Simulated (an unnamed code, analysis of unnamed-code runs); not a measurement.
# The vacancy V_Br in LiBr (Fm-3m) at charge 0

One charge state (0) of a vacancy in LiBr (Fm-3m), run in a cell of 54 host atoms with 1 Br taken out.

Main program and level: unnamed code; plane-wave PAW DFT, PBE; relaxation and single points of a defect supercell.

**1. Starting point**

The cell holds 53 atoms: 27 Li and 26 Br. Its edges and angles: a = 11.686 Å, b = 11.686 Å, c = 11.686 Å, α = 60.0°, β = 60.0°, γ = 60.0°. It derives from LiBr (space group Fm-3m). Nearest the centre at fractional (0.500, 0.500, 0.500): Li46 at 2.75 Å, Li50 at 2.75 Å, Li34 at 2.75 Å, Li28 at 2.75 Å, Li44 at 2.75 Å, Li32 at 2.75 Å, Br26 at 3.90 Å, Br24 at 3.90 Å.

Coordinates:

```xyz
53
Lattice="0.0000 8.2633 8.2633 8.2633 0.0000 8.2633 8.2633 8.2633 0.0000" Properties=species:S:1:pos:R:3 pbc="T T T"
Li    0.0000    0.0000    0.0000
Br    2.7544    2.7544    2.7544
Li    2.7544    2.7544    0.0000
Br    5.5089    5.5089    2.7544
Li    5.5089    5.5089    0.0000
Br    8.2633    8.2633    2.7544
Li    2.7544    0.0000    2.7544
Br    5.5089    2.7544    5.5089
Li    5.5089    2.7544    2.7544
Br    8.2633    5.5089    5.5089
Li    8.2633    5.5089    2.7544
Br   11.0178    8.2633    5.5089
Li    5.5089    0.0000    5.5089
Br    8.2633    2.7544    8.2633
Li    8.2633    2.7544    5.5089
Br   11.0178    5.5089    8.2633
Li   11.0178    5.5089    5.5089
Br   13.7722    8.2633    8.2633
Li    0.0000    2.7544    2.7544
Br    2.7544    5.5089    5.5089
Li    2.7544    5.5089    2.7544
Br    5.5089    8.2633    5.5089
Li    5.5089    8.2633    2.7544
Br    8.2633   11.0178    5.5089
Li    2.7544    2.7544    5.5089
Br    5.5089    5.5089    8.2633
Li    5.5089    5.5089    5.5089
Li    8.2633    8.2633    5.5089
Br   11.0178   11.0178    8.2633
Li    5.5089    2.7544    8.2633
Br    8.2633    5.5089   11.0178
Li    8.2633    5.5089    8.2633
Br   11.0178    8.2633   11.0178
Li   11.0178    8.2633    8.2633
Br   13.7722   11.0178   11.0178
Li    0.0000    5.5089    5.5089
Br    2.7544    8.2633    8.2633
Li    2.7544    8.2633    5.5089
Br    5.5089   11.0178    8.2633
Li    5.5089   11.0178    5.5089
Br    8.2633   13.7722    8.2633
Li    2.7544    5.5089    8.2633
Br    5.5089    8.2633   11.0178
Li    5.5089    8.2633    8.2633
Br    8.2633   11.0178   11.0178
Li    8.2633   11.0178    8.2633
Br   11.0178   13.7722   11.0178
Li    5.5089    5.5089   11.0178
Br    8.2633    8.2633   13.7722
Li    8.2633    8.2633   11.0178
Br   11.0178   11.0178   13.7722
Li   11.0178   11.0178   11.0178
Br   13.7722   13.7722   13.7722
```

Screening for the image-charge correction: ε∞ = 3.56, ε0 = 12.63, from a response run on this crystal (DFPT, PBEsol) at that run's own cell.

The cell's shortest repeat is 11.7 Å.

The total moment is held at 1 μB.

**2. Relaxation, PBE**

Random displacements of about 0.05 Å break the site symmetry at the start, so that the relaxation can reach a distorted minimum if there is one. Forces are taken at the zone centre alone. The electron count is odd, so at least one spin is unpaired; this run locks the moment at 1 μB.

q0_M1.relax_smeared/input.yaml

```yaml
crystal:
  lattice:
    - [0.0, 2.75444022, 2.75444022]
    - [2.75444022, 0.0, 2.75444022]
    - [2.75444022, 2.75444022, 0.0]
  atoms:
    - { symbol: Li, position: [0.0, 0.0, 0.0] }
    - { symbol: Br, position: [0.5, 0.5, 0.5] }
  supercell: [3, 3, 3]
  defects: [{ vacancy: 27 }]
basis:
  ecutwfc: 420
  xc_grid: 2
hamiltonian:
  xc: pbe
kpoints:
  mp_grid: { grid: [1, 1, 1] }
magnetization:
  spin_polarized: true
  initial_magnetization: 1
  spin_locking: { lock_magnetization: hard }
scf:
  occupations: { method: fermi_dirac, width: 0.01 }
  max_iter: 60
output:
  forces: true
  charged_corrections: { epsilon: 3.56, static_epsilon: 12.63 }
relax:
  f_tol: 0.01
  max_steps: 80
  random_displacement: { amplitude: 0.05, seed: 7 }
checkpoint:
  write: "../q0_M1.relax_smeared.run"
  compress: false
  write_wavefunctions: true
  write_every: 100000
```

On the command line:

```bash
$ dft run input.yaml --threads 4 --pin off --max-ram 7536MiB --backend cpu --events-out ev --progress --plain --runs-dir out
```

Numbers of over 12 decimals in the logs are rounded to 6 here.

Output:

```text
[... repeated set-up lines and file paths are left out, and long positions are rounded to six places ...]
Engine: dft, x86_64-unknown-linux-gnu
Pseudopotentials: kind: paw
Pseudopotential: Li, paw, valence charge 3, recommended cutoff 420 eV (normal), Li.paw
Pseudopotential: Br, paw, valence charge 7, recommended cutoff 420 eV (normal), Br.paw
Functional definition: PBE
  parameter kappa = 0.804
  parameter beta = 0.066725
  exchange = pbe_x(kappa = kappa, mu = beta*pi^2/3)
  correlation = pbe_c(beta = beta)
Crystal: 53 atoms, lattice volume = 1128.480 Å³
Basis set: ecut = 420 eV, 22123 PW (Γ), exchange–correlation on 160×160×160 points (8 copies of the dense FFT grid, shifted against one another)
Bands: 185, of which v1, the nominal top of the filled ones, is band 132 counted from 1 (131 counted from 0)
Symmetry: 1 space group operations
k-points: 1
Non-local potential: Li, projectors of the file, l = 0: 3, l = 1: 2, l = 2: 1
Non-local potential: Br, projectors of the file, l = 0: 2, l = 1: 2, l = 2: 2
PAW form: soft (Blöchl's): semilocal exchange-correlation on the pseudo side does not see the compensation charge
PAW one-centre angular grid: Li, 110 points (default); XC on 64 Gauss nodes
PAW one-centre angular grid: Br, 110 points (default); XC on 64 Gauss nodes
Initial density: superposition of atomic densities (chi_scale 0.1, normalization cell, long waves kept (reshape's long-wave potential 0.15 eV rms))
Starting moments: Σ|m| = 1 μB on 53 of 53 sites
Initial wavefunctions: pseudopotential atomic-orbital guess
Functional: x = pbe(κ = 0.804, μ = 0.219515), c = pbe(β = 0.066725)
iter 1 solved again at ethr=1.79e-3 eV; its pass at ethr=3.10e-3 eV (dr2=4.72e0 eV) is discarded
SCF iter   1: F=—  HF=-77967.739171 eV  |F-HF|=—  |Δ(HF+E_count)|=         —  Δρ=1.24e-2 (↑1.02e-2 ↓1.24e-2)  dr2=4.75e0  dr2_m=4.03e-2  M=1.000 μB ∫|m|=1.006 μB  β_m=0.30  ethr=1.79e-3  ⟨swp⟩=15.5  Hψ=3968  notcnv=0  defer=2
preconditioner: auto → Resta (q_TF=auto, 2.140 Å⁻¹)  ε∞=3.8  [insulator: Δε(μ)=1.742 eV  Ē_g=8.314 eV  σ=0.010 eV  W_gap=1.00  n_scr=168 (ndim 8)  ℏωp=13.9 eV  f_vac=0.000  D(μ)=0.00/eV (n_scr^D=0)  ε∞_Penn≈3.8]
spin=Collinear: Resta preconditioning applied to the charge; magnetization (m = ρ↑ − ρ↓) channel mixes plain (no charge-response kernel on spin).
SCF iter   2: F=—  HF=-77967.428242 eV  |F-HF|=—  |Δ(HF+E_count)|=   3.11e-1  Δρ=9.11e-3 (↑7.53e-3 ↓9.11e-3)  dr2=2.63e0  dr2_m=2.17e-2  M=1.000 μB ∫|m|=1.011 μB  β_m=0.65  ethr=1.79e-3  ⟨swp⟩=2.0  Hψ=436  notcnv=0  defer=71
SCF iter   3: F=—  HF=-77967.093154 eV  |F-HF|=—  |Δ(HF+E_count)|=   3.35e-1  Δρ=9.03e-4 (↑8.90e-4 ↓9.03e-4)  dr2=5.35e-2  dr2_m=6.47e-5  M=1.000 μB ∫|m|=1.041 μB  β_m=0.82  ethr=1.00e-3  ⟨swp⟩=2.5  Hψ=463  notcnv=0  defer=81
SCF iter   4: F=—  HF=-77967.129559 eV  |F-HF|=—  |Δ(HF+E_count)|=   3.64e-2  Δρ=1.82e-4 (↑1.68e-4 ↓1.82e-4)  dr2=1.81e-3  dr2_m=5.84e-6  M=1.000 μB ∫|m|=1.038 μB  β_m=0.91  ethr=2.03e-5  ⟨swp⟩=3.5  Hψ=608  notcnv=0  defer=90
SCF iter   5: F=—  HF=-77967.133191 eV  |F-HF|=—  |Δ(HF+E_count)|=   3.63e-3  Δρ=4.43e-5 (↑4.20e-5 ↓4.43e-5)  dr2=1.26e-4  dr2_m=2.76e-7  M=1.000 μB ∫|m|=1.038 μB  β_m=0.96  ethr=6.87e-7  ⟨swp⟩=2.5  Hψ=561  notcnv=0  defer=90
SCF iter   6: F=—  HF=-77967.133149 eV  |F-HF|=—  |Δ(HF+E_count)|=   4.25e-5  Δρ=8.32e-6 (↑8.32e-6 ↓7.89e-6)  dr2=5.09e-6  dr2_m=2.47e-8  M=1.000 μB ∫|m|=1.039 μB  β_m=0.98  ethr=4.77e-8  ⟨swp⟩=2.5  Hψ=582  notcnv=0  defer=90
SCF iter   7: F=-77967.133149 eV  HF=-77967.133150 eV  |F-HF|=2.77e-7  |Δ(HF+E_count)|=   7.79e-7  Δρ=2.26e-6 (↑2.26e-6 ↓2.18e-6)  dr2=4.64e-7  dr2_m=6.24e-10  M=1.000 μB ∫|m|=1.039 μB  ethr=9.51e-10  ⟨swp⟩=4.0  Hψ=998  notcnv=0
SCF 1 converged in 7 iterations: F = -77967.133149 eV  dr2 = 4.64e-7
  greatest PAW one-centre occupation: 1.000 electrons in one spin orbital (limit 2), on the Li atom at site 41 (counted from 0), in its partial waves of l = 0
relax step   1: F+E_penalty+E_count = -77967.13314946 eV  Δ(F+E_penalty+E_count) = +0.000e0 eV  max|allowed force component| = 1.746e-1 eV/Å  Δτ_max = 0.0000 Å  (7 SCF iters, dr2 threshold 2.50e-6 eV, accepted)
[... the SCF cycles and remarks between the steps are left out from here to the last step ...]
relax step   2: F+E_penalty+E_count = -77966.89215291 eV  Δ(F+E_penalty+E_count) = +2.410e-1 eV  max|allowed force component| = 3.907e-1 eV/Å  Δτ_max = 0.1946 Å  (6 SCF iters, dr2 threshold 1.90e-6 eV, rejected (line search))
SCF iter   1: F=—  HF=-77967.211967 eV  |F-HF|=—  |Δ(HF+E_count)|=         —  Δρ=2.65e-3 (↑2.18e-3 ↓2.65e-3)  dr2=1.62e-1  dr2_m=9.24e-4  M=1.000 μB ∫|m|=1.054 μB  β_m=0.30  ethr=4.56e-4  ⟨swp⟩=6.5  Hψ=1122  notcnv=0  defer=83
SCF iter   2: F=—  HF=-77967.226434 eV  |F-HF|=—  |Δ(HF+E_count)|=   1.45e-2  Δρ=1.91e-3 (↑1.56e-3 ↓1.91e-3)  dr2=8.03e-2  dr2_m=5.10e-4  M=1.000 μB ∫|m|=1.050 μB  β_m=0.65  ethr=6.15e-5  ⟨swp⟩=2.0  Hψ=523  notcnv=0  defer=90
SCF iter   3: F=—  HF=-77967.250806 eV  |F-HF|=—  |Δ(HF+E_count)|=   2.44e-2  Δρ=1.72e-4 (↑1.56e-4 ↓1.72e-4)  dr2=1.20e-3  dr2_m=3.97e-6  M=1.000 μB ∫|m|=1.042 μB  β_m=0.72  ethr=3.05e-5  ⟨swp⟩=2.0  Hψ=454  notcnv=0  defer=90
SCF iter   4: F=—  HF=-77967.250982 eV  |F-HF|=—  |Δ(HF+E_count)|=   1.76e-4  Δρ=4.47e-5 (↑4.27e-5 ↓4.47e-5)  dr2=8.34e-5  dr2_m=4.80e-7  M=1.000 μB ∫|m|=1.041 μB  β_m=0.86  ethr=4.57e-7  ⟨swp⟩=2.0  Hψ=477  notcnv=0  defer=90
SCF iter   5: F=—  HF=-77967.251898 eV  |F-HF|=—  |Δ(HF+E_count)|=   9.16e-4  Δρ=1.08e-5 (↑1.01e-5 ↓1.08e-5)  dr2=6.52e-6  dr2_m=2.58e-8  M=1.000 μB ∫|m|=1.041 μB  β_m=0.93  ethr=3.17e-8  ⟨swp⟩=2.0  Hψ=439  notcnv=0  defer=90
SCF iter   6: F=—  HF=-77967.251901 eV  |F-HF|=—  |Δ(HF+E_count)|=   2.95e-6  Δρ=1.95e-6 (↑1.82e-6 ↓1.95e-6)  dr2=2.54e-7  dr2_m=8.56e-10  M=1.000 μB ∫|m|=1.041 μB  β_m=0.96  ethr=2.48e-9  ⟨swp⟩=2.0  Hψ=489  notcnv=0  defer=90
SCF iter   7: F=-77967.251901 eV  HF=-77967.251901 eV  |F-HF|=3.22e-9  |Δ(HF+E_count)|=   6.80e-8  Δρ=4.17e-7 (↑3.96e-7 ↓4.17e-7)  dr2=1.34e-8  dr2_m=1.51e-10  M=1.000 μB ∫|m|=1.041 μB  ethr=3.80e-11  ⟨swp⟩=4.0  Hψ=1034  notcnv=0
SCF 3 converged in 7 iterations: F = -77967.251901 eV  dr2 = 1.34e-8
relax step   3: F+E_penalty+E_count = -77967.25190128 eV  Δ(F+E_penalty+E_count) = -1.188e-1 eV  max|allowed force component| = 7.191e-3 eV/Å  Δτ_max = 0.0752 Å  (7 SCF iters, accepted)
NSCF: frozen V_eff on 1 k-points
the band table was solved once a step of the walk had ended and its energy, with any forces and stress, was formed, with the checks that follow a solve (2101 applications of the Hamiltonian). They found nothing against the state; [...]
SCF converged after 7 iterations
Stability checked in part: among states of this total moment the steps that led to this state did not find it unstable. No probe was made; neither looks for a lower state of another moment (fixed_total_moment; see scf.lower_state_search)
Magnetization: 1.0000 μB (132.0000 up, 131.0000 down)
Absolute magnetization: 1.0430 μB (∫|ρ↑−ρ↓|, with the PAW one-centre terms)
Spin contamination: 0.0010 ħ² per cell (⟨S²⟩ above its minimum at these occupations)
Per-site moments (μB) at R_I (Å): [(6.894357952762972e-6, 1.133507), (0.000326431, 1.134386), (0.0025865, 1.133209), [... 50 left out ...]
Free energy (F): -77967.251901 eV
Harris-Foulkes:  -77967.251901 eV  (|F-HF|=3.22e-9)
Internal energy: -77967.251901 eV  (E = F + TS)
E sigma→0 (E₀):  -77967.251901 eV
Fermi energy:    5.593875 (↑ 6.040154, ↓ 3.900664) eV
--- Per-component energies (eV) ---
  E_band       = -2796.903346
  E_kinetic    = 4074.119355
  E_local      = -8632.846345  (includes V_loc(G=0)·N_el)
  E_nonlocal   = 931.815397
  E_hartree    = 2283.356751
  E_xc         = -7186.912632
  E_vxc        = -3091.702660  (∫ρ·V_xc dr)
  E_paw        = -58978.582829  (= ΣΔE_a)
  E_vpaw       = -645.004884  (= ΣTr[D̂ρ^β])
  E_aug_tail   = 0.000013  (compensation charges beyond the density's cutoff)
  E_ewald      = -10458.201612
  E_smearing   = -0.000000  (= −TS)
  E_closure    = -0.000000  (closes the sum)
  Σ components = -77967.251901   (vs F -77967.251901, Δ=0.00e0)
--- Forces (eV/Å), atoms counted from 1 ---
  atom   1  Li     0.00079180     0.00411754     0.00282743
  atom   2  Br    -0.00010318    -0.00092382     0.00238993
  [... 9 atoms left out ...]
  atom  12  Br     0.00277113     0.00196594     0.00226611
  [... 3 atoms left out ...]
  atom  16  Br     0.00112377    -0.00162821     0.00232404
  [... 11 atoms left out ...]
  atom  28  Li    -0.00219058     0.00222982    -0.00115599
  atom  29  Br    -0.00063339     0.00065517    -0.00032611
  [... 1 atom left out ...]
  atom  31  Br     0.00295843     0.00174753     0.00282652
  atom  32  Li    -0.00280357     0.00124945    -0.00107753
  [... 1 atom left out ...]
  atom  34  Li     0.00058028     0.00162534     0.00350188
  [... 9 atoms left out ...]
  atom  44  Li     0.00238928     0.00195269     0.00320448
  [... 1 atom left out ...]
  atom  46  Li    -0.00390579     0.00126067     0.00127080
  [... 3 atoms left out ...]
  atom  50  Li    -0.00004385    -0.00113644     0.00267363
  [... 3 atoms left out ...]
  max |Σ_I F_I| component: 8.70e-6 eV/Å
--- Band table (eV) ---
  k-point 0 ↑: bands = ["-42.6632", "-42.6630", "-42.6619", "-42.6616", [... 177 left out ...] "10.4590", "10.5936", "10.5952", "11.0800"]
  k-point 0 ↓: bands = ["-42.6610", "-42.6608", "-42.6604", "-42.6596", [... 177 left out ...] "10.6034", "10.6434", "10.6449", "11.0866"]
--- Relaxed structure (3 steps of the walk, 2 accepted, 0 SCFs on fresh bases) ---
  F+E_penalty+E_count = -77967.25190128 eV   max|allowed force component| = 7.191e-3 eV/Å
  atoms:
    - { symbol: Li, position: [-0.001044, 0.000363, -0.000316] }
    - { symbol: Br, position: [0.165850, 0.166989, 0.166980] }
    [... 9 atoms left out ...]
    - { symbol: Br, position: [0.168040, 0.500203, 0.831259] }
    [... 3 atoms left out ...]
    - { symbol: Br, position: [0.168119, 0.831316, 0.500221] }
    [... 11 atoms left out ...]
    - { symbol: Li, position: [0.332067, 0.333687, 0.666939] }
    - { symbol: Br, position: [0.499148, 0.500508, 0.831475] }
    [... 1 atom left out ...]
    - { symbol: Br, position: [0.499361, 0.831396, 0.168944] }
    - { symbol: Li, position: [0.332022, 0.667871, 0.332778] }
    [... 1 atom left out ...]
    - { symbol: Li, position: [0.332194, 0.667388, 0.667157] }
    [... 9 atoms left out ...]
    - { symbol: Li, position: [0.666645, 0.332788, 0.332583] }
    [... 1 atom left out ...]
    - { symbol: Li, position: [0.665609, 0.333704, 0.667313] }
    [... 3 atoms left out ...]
    - { symbol: Li, position: [0.666161, 0.667064, 0.333482] }
    [... 3 atoms left out ...]
```

The job ended after 13 s (4 threads of Intel Xeon 6975P-C (Granite Rapids), shared host; peak memory 1.7 GiB).

The steps of the relaxation:

```
step  energy less that of the first step (eV)  largest force component (eV/Å)
   1                                   0.0000                          0.1746
   2                                   0.2410                          0.3907
   3                                  -0.1188                          0.0072
```

Relaxation step 2 was tried and not accepted.

The atoms that moved most (Å, from the sites as typed, ahead of the random displacement, the mean shift of all atoms taken out):

```csv
atom,dx,dy,dz,length
Br16,-0.019,0.019,-0.002,0.027
Br45,0.000,-0.018,-0.021,0.027
Br31,-0.002,0.019,-0.019,0.027
Br26,0.018,0.020,-0.002,0.027
Br12,-0.020,0.000,0.015,0.025
Br43,0.016,0.001,-0.019,0.025
Br39,0.016,-0.018,-0.003,0.024
Br22,0.016,-0.001,0.017,0.023
```

The largest force component ends at 0.0072 eV/Å, within the tolerance of 0.01 eV/Å. The energy fell by 0.12 eV, counted from the randomly displaced start.

Neighbours of the ideal centre at the end:

```
atom  distance (Å)
Li46         2.751
Li50         2.754
Li28         2.762
Li34         2.764
Li44         2.765
Li32         2.770
Br45         3.863
Br39         3.864
Br43         3.866
Br26         3.869
Br31         3.871
Br22         3.871
Br24         3.871
Br29         3.872
Br33         3.875
Br16         3.875
```

[end of part 1 of 2]

[Logs are printed without paths, hosts, clocks, repeated set-up lines and the standing remarks that a program may print on its own settings, such as how far it seeks lower states.]

[Hosts, paths, dates, database ids (printed as entryN), source tags and the programs' standing remarks are cut or masked in the printed files.]

[A defect's name tells the site on which it was built; relaxed atoms can leave that site.]

[For some hosts the program warned that the k-mesh of the response run may be too coarse for force constants and the static dielectric constant; such warnings are not shown here.]
